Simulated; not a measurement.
# Charge state −1 of S_Cl in KCl (Fm-3m), part 2 of 2

Aim: the structure, spin and electronic states of S_Cl in KCl (Fm-3m) with charge −1. The model is a cell of 64 host atoms with 1 Cl taken out and 1 S put in.

Plane-wave PAW DFT, PBE; relaxation and single points of a defect supercell at fixed charge in a uniform background.

So far: The structure; Relaxation, PBE.

**3. Single point**

Level of this step: plane-wave PAW DFT, PBE; single point of a charged defect supercell on the structure relaxed with PBE; PAW set soft_1.

This run also reports how far each state near the gap is spread.

qm1.point/input.yaml reads:

```yaml
crystal:
  checkpoint: "../qm1.relax_smeared.run"
  host: checkpoint
total_charge: -1
basis:
  ecutwfc: 420
  xc_grid: 2
hamiltonian:
  xc: pbe
  pseudopotentials: { kind: paw, paw: { folder: soft_1 } }
kpoints:
  mp_grid: { grid: [1, 1, 1] }
scf:
  occupations: { method: fermi_dirac, width: 0.01 }
  max_iter: 60
output:
  forces: true
  eigenvalues: true
  charged_corrections:
    epsilon: 2.28
    static_epsilon: 5.57
    defect_position: [0.25, 0.5, 0.5]
  eigenstates: { localisation: true }
  populations: true
  band_densities: [{ bands: [v1, v1] }, { bands: [c1, c1] }]
  write_density: true
  write_potential: true
  volumetric_format: npy
  elf: true
checkpoint:
  read: "../qm1.relax_smeared.run"
  write: "../qm1.point.run"
  compress: false
  write_wavefunctions: false
  write_every: 100000
```

The run is started by

```bash
dft run input.yaml --threads 4 --pin off --max-ram 7536MiB --backend cpu --events-out ev --progress --plain --runs-dir out
```

Numbers of over 12 decimals in the logs are rounded to 6 here.

Output:

```text
[...]
crystal.checkpoint: the structure is that of <dir>, a `relax` run, at its step 4: its result, under pbe at a charge of -1 e; 64 atoms read, 0 with a starting moment; crystal.structure_sha256 for this input is
[...]
Crystal: 64 atoms, lattice volume = 2076.157 Å³
Basis set: ecut = 420 eV, 40651 PW (Γ), exchange–correlation on 180×180×180 points (8 copies of the dense FFT grid, shifted against one another)
Bands: 320, of which v1, the nominal top of the filled ones, is band 256 counted from 1 (255 counted from 0)
Symmetry: 1 space group operations
[...]
k-points: 1
[...]
Stability of the state it starts from, as read at its close in the unpolarized treatment: not read negative (Ritz values of 1 − χ₀K, real part plus size of imaginary part, from 1.1 to 1.8, by its mixing steps under no symmetry)
[...]
SCF iter   1: F=—  HF=-83695.566736 eV  |F-HF|=—  |Δ(HF+E_count)|=         —  Δρ=8.89e-7  dr2=2.59e-8  ethr=1.60e-11  ⟨swp⟩=6.0  Hψ=789  notcnv=0
[...]
SCF iter   2: F=-83695.566736 eV  HF=-83695.566736 eV  |F-HF|=1.86e-9  |Δ(HF+E_count)|=   1.92e-9  Δρ=3.20e-7  dr2=4.38e-9  ethr=5.06e-12  ⟨swp⟩=8.0  Hψ=1747  notcnv=0
SCF 1 converged in 2 iterations: F = -83695.566736 eV  dr2 = 4.38e-9
[...]
SCF converged after 2 iterations
Free energy (F): -83695.566736 eV
[...]
Internal energy: -83695.566736 eV  (E = F + TS)
E sigma→0 (E₀):  -83695.566736 eV
Fermi energy:    4.463822 eV
[...]
--- Forces (eV/Å), atoms counted from 1 ---
  atom   1  K      0.00092388     0.00041178    -0.00070414
  atom   2  K     -0.00062013    -0.00016455    -0.00036221
  [... 9 atoms left out ...]
  atom  12  K     -0.00043901     0.00004776    -0.00030853
  [... 3 atoms left out ...]
  atom  16  Cl     0.00021845     0.00024936     0.00073210
  [... 2 atoms left out ...]
  atom  19  K     -0.00033416    -0.00038231    -0.00085068
  [... 5 atoms left out ...]
  atom  25  K     -0.00071656     0.00024882     0.00058616
  [... 1 atom left out ...]
  atom  27  K     -0.00026968    -0.00008864     0.00039232
  atom  28  K      0.00009436     0.00029100    -0.00113461
  atom  29  Cl     0.00034588     0.00087961    -0.00004983
  [... 1 atom left out ...]
  atom  31  S      0.00037730    -0.00001102    -0.00019497
  atom  32  Cl     0.00020030    -0.00011756     0.00095498
  [... 24 atoms left out ...]
  atom  57  K      0.00110290    -0.00015915    -0.00053610
  [... 7 atoms left out ...]
  max |Σ_I F_I| component: 3.25e-5 eV/Å
--- Charged-cell corrections in eV (Makov–Payne, q = -1.000 e, ε = 2.280 of the electrons, 5.570 with the ions) ---
[...]
E_corr1          = +0.702325  (monopole, q²α_M/2εL)
  F Makov-Payne    = n/a  (the rows are of the electrons' constant alone; dft place-levels tells what screens the charge)
[...]
--- Band table (eV) ---
[...]
--- Löwdin populations: 64 sites ---
  site symbol       q [e]
     0      K      8.2279
     1      K      8.2260
  [... 9 atoms left out ...]
    11      K      8.2501
  [... 3 atoms left out ...]
    15     Cl      7.7220
  [... 2 atoms left out ...]
    18      K      8.2501
  [... 5 atoms left out ...]
    24      K      8.2501
  [... 1 atom left out ...]
    26      K      8.2501
    27      K      8.2501
    28     Cl      7.7220
  [... 1 atom left out ...]
    30      S      7.2987
    31     Cl      7.7220
  [... 24 atoms left out ...]
    56      K      8.2501
  [... 7 atoms left out ...]
  spilling = 0.003676 (of n_electrons = 512.000000)
--- Band densities, each state counted as filled ---
  window                                       electrons  max residual (eV)  cut levels
  bands: [v1, v1]                               2.000000            8.6e-10           1
  bands: [c1, c1]                               2.000000             2.3e-5           0
```

Elapsed: 14 s, on 4 threads of Arm Neoverse V1, shared host; peak memory 2.1 GiB.

States next to the filling edge at the first k-point, on the run's own zero (eigenstates.tsv). The participation number counts the atoms that a state is spread over, of 64; bands count from 0.

```
spin  band  energy (eV)  occupation  participation  largest share on  share
both   250        0.535        2.00           25.6              Cl15   0.08
both   251        0.535        2.00           25.6              Cl63   0.08
both   252        0.535        2.00           25.5              Cl23   0.09
both   253        3.305        2.00            1.5               S31   0.81
both   254        3.305        2.00            1.5               S31   0.81
both   255        3.305        2.00            1.5               S31   0.81
both   256        5.612        0.00           62.6                K1   0.02
both   257        7.023        0.00           36.9                K2   0.06
both   258        7.023        0.00           37.9               K18   0.06
both   259        7.024        0.00           34.9               K10   0.08
both   260        7.026        0.00           38.1               Cl7   0.05
```

Under PBE at the zone centre alone, the highest filled state is spread over 2 of 64 atoms, and the lowest empty one, 2.31 eV above it, is spread over 63 of 64 atoms.

Valence electrons by atom (Löwdin), nearest atoms first, with the excess over far atoms of the same element, which can also hold differences between inequivalent host sites (the log counts sites from 0):

```
atom  distance from the centre (Å)  electrons  excess
 S31                          0.00      7.299       -
 K27                          3.04      8.250   0.022
 K25                          3.04      8.250   0.022
 K12                          3.05      8.250   0.022
 K28                          3.05      8.250   0.022
 K57                          3.05      8.250   0.022
 K19                          3.05      8.250   0.022
Cl16                          4.59      7.722  -0.001
```

Smooth density of the highest filled band in the ac plane at fractional y = 0.500, through the centre, with atoms of K and Cl and S within 0.45 Å of it.

Ten even steps from '0' (0.00 Å⁻³) to '9' (0.21 Å⁻³), each cell a mean:
```
000000000000000000000000000000000000
000000000000000000000000000000000000
000000000000000000000000000000000000
000000000000000000000000000000000000
000000000000000000000000000000000000
000000000000000000000000000000000000
000000000000000000000000000000000000
000000000000000000000000000000000000
000000000000000000000000000000000000
000000123321100000000000000000000000
000001368985210000000000000000000000
000002597398410000000000000000000000
000002599797310000000000000000000000
000001246763100000000000000000000000
000000011211000000000000000000000000
000000000000000000000000000000000000
000000000000000000000000000000000000
000000000000000000000000000000000000
000000000000000000000000000000000000
000000000000000000000000000000000000
000000000000000000000000000000000000
000000000000000000000000000000000000
000000000000000000000000000000000000
000000000000000000000000000000000000
```
Columns run along a (12.8 Å), rows up along c (12.8 Å). Atoms in or near the plane, at fractional coordinates: K at (0.00, 0.00), K at (0.25, 0.26), Cl at (0.00, 0.25), Cl at (0.25, 0.00), K at (0.01, 0.50), K at (0.25, 0.74), Cl at (0.00, 0.75), S at (0.25, 0.50), K at (0.50, 0.00), K at (0.75, 0.25), Cl at (0.50, 0.25), Cl at (0.75, 0.00), K at (0.49, 0.50), K at (0.75, 0.75) and more.

Smooth density of the lowest empty band in the ac plane at fractional y = 0.500, through the centre, with atoms of K and Cl and S within 0.45 Å of it.

Values in units of 1e-3 Å⁻³, 13 rows by 16 columns, each cell a mean:
```
1.1 0.6 0.5 1.2 1.6 0.3 0.8 0.8 1.1 0.7 0.5 1.4 1.8 0.4 0.8 0.7
0.4 1.0 1.1 0.6 0.5 1.0 1.1 0.6 0.4 0.9 1.1 0.7 0.6 1.0 1.1 0.5
1.5 0.4 0.8 0.6 0.9 0.7 0.5 1.0 2.1 0.3 0.7 0.7 1.0 0.6 0.4 1.7
1.6 0.3 0.5 0.8 1.3 0.4 0.4 1.2 2.1 0.3 0.5 1.2 1.7 0.4 0.3 1.8
0.4 0.6 0.6 0.2 0.1 0.5 0.7 0.4 0.4 0.8 1.1 0.7 0.6 1.0 1.0 0.5
0.4 0.4 0.2 0.5 0.6 0.2 0.4 0.4 0.5 0.8 0.6 0.6 0.8 0.5 0.9 0.5
1.6 0.1 0.1 1.3 1.5 0.2 0.1 1.0 1.9 0.4 0.3 2.2 2.7 0.3 0.5 1.2
0.4 0.5 0.3 0.3 0.3 0.2 0.5 0.4 0.5 1.0 0.8 0.4 0.5 0.6 1.0 0.6
0.3 0.6 0.7 0.2 0.2 0.5 0.7 0.3 0.4 0.7 1.0 0.6 0.5 1.0 0.8 0.4
2.0 0.2 0.5 1.0 1.7 0.4 0.3 1.5 2.6 0.4 0.5 1.4 2.1 0.4 0.3 2.3
1.0 0.5 0.9 0.5 0.6 0.8 0.7 0.7 1.4 0.4 0.9 0.6 0.6 0.8 0.5 1.1
0.5 1.0 1.0 0.4 0.4 0.9 1.1 0.6 0.4 1.0 1.1 0.5 0.4 0.9 1.1 0.5
1.6 0.5 0.4 1.6 2.1 0.3 0.7 1.1 1.6 0.6 0.4 1.9 2.4 0.3 0.7 1.0
```
Columns run along a (12.8 Å), rows up along c (12.8 Å). Atoms in or near the plane, at fractional coordinates: K at (0.00, 0.00), K at (0.25, 0.26), Cl at (0.00, 0.25), Cl at (0.25, 0.00), K at (0.01, 0.50), K at (0.25, 0.74), Cl at (0.00, 0.75), S at (0.25, 0.50), K at (0.50, 0.00), K at (0.75, 0.25), Cl at (0.50, 0.25), Cl at (0.75, 0.00), K at (0.49, 0.50), K at (0.75, 0.75) and more.

Electrostatic potential energy in the ac plane at fractional y = 0.500, through the centre, with atoms of K and Cl and S within 0.45 Å of it. With pseudopotentials it is smooth inside the atoms' cores, unlike the true potential.

Values in eV, 13 rows by 16 columns, each cell a mean:
```
-23   0   6 -14 -20   4   3 -18 -22   1   6 -14 -20   4   4 -17
  5   6   7   6   6   7   6   5   5   6   6   5   5   6   6   5
-19   5   5 -10 -14   3   6 -12 -21   3   4 -15 -20   1   5 -16
-26   4   3 -28 -35  -2   6 -18 -28   1   3 -25 -32  -1   5 -23
  5   7   6   2   0   6   7   6   5   7   6   3   2   5   7   5
-12   2   7  -3  -7   6   5  -9  -8   4   7  -4  -8   6   6  -4
-39  -7   6 -25 -30   2   1 -34 -31   2   5 -27 -34   1   4 -22
 -5   4   7   2   0   7   6  -3  -2   5   7   1  -1   6   6   0
  3   7   6  -3  -6   5   7   4   2   6   5  -1  -3   5   7   3
-31   3   3 -30 -37  -2   6 -23 -34  -1   2 -29 -36  -2   4 -28
-11   6   5  -4  -7   4   6  -6 -13   4   5  -8 -12   3   6  -9
  3   6   7   6   5   7   6   4   3   6   7   5   5   6   6   4
-30  -1   5 -21 -27   2   3 -24 -30   0   5 -21 -28   2   3 -23
```
Columns run along a (12.8 Å; values clipped at the 3rd and 97th percentile), rows up along c (12.8 Å). Atoms in or near the plane, at fractional coordinates: K at (0.00, 0.00), K at (0.25, 0.26), Cl at (0.00, 0.25), Cl at (0.25, 0.00), K at (0.01, 0.50), K at (0.25, 0.74), Cl at (0.00, 0.75), S at (0.25, 0.50), K at (0.50, 0.00), K at (0.75, 0.25), Cl at (0.50, 0.25), Cl at (0.75, 0.00), K at (0.49, 0.50), K at (0.75, 0.75) and more.

From the caveats of place-levels on the PBE run of this state at the zone centre alone, each cut to its opening words:

- charge −1: its only k-point is the zone centre, where a defect's energies can be off by tenths of an eV or more

**4. What came out**

```
charge                                                                 : −1
total moment                                                           : none, the run has no spin polarisation
energy gained in the first finished relaxation of this state as set up : 0.41 eV, from the randomly displaced start
largest displacement from the ideal sites                              : 0.14 Å
neighbours of S31                                                      : K 3.05, K 3.05, K 3.05, K 3.05, K 3.05, K 3.05 Å
move of S31 off its site                                               : 0.00 Å
highest filled state at the first k-point                              : spread over 2 of 64 atoms
lowest empty state at the first k-point                                : 2.31 eV above it, spread over 63 of 64 atoms
```

**Reading.** At charge −1 the cell relaxes by 0.41 eV from its start (a figure that depends in part on that start) in its first finished relaxation; after the last one (PBE) atoms stand up to 0.14 Å from the ideal sites; at the first k-point the highest filled state is spread over 2 of 64 atoms and the lowest empty one lies 2.31 eV above it. place-levels (PBE) holds charge −1 at 0 μB. The energy fell by 0.410 eV from the randomly displaced start; against the sites as typed, K57 ends farthest off, by 0.14 Å, once the mean shift is taken out. Against a neutral run at the same places, place-levels reads the difference in charge as narrow (0.70 Å where it is widest against the cell, wide from 2.21 Å); the carrier so read can be that of either run. Limits: sampling at the zone centre alone can move energies of charged and open-shell states by tenths of an eV or more in cells of this size; PBE makes the gap too small and tends to spread out bound carriers.

[Logs are printed without paths, hosts, clocks, repeated set-up lines and the standing remarks that a program may print on its own settings, such as how far it seeks lower states.]

[Hosts, paths, dates, database ids (printed as entryN), source tags and the programs' standing remarks are cut or masked in the printed files.]

[A defect's name tells the site on which it was built; relaxed atoms can leave that site.]

[For some hosts the program warned that the k-mesh of the response run may be too coarse for force constants and the static dielectric constant; such warnings are not shown here.]
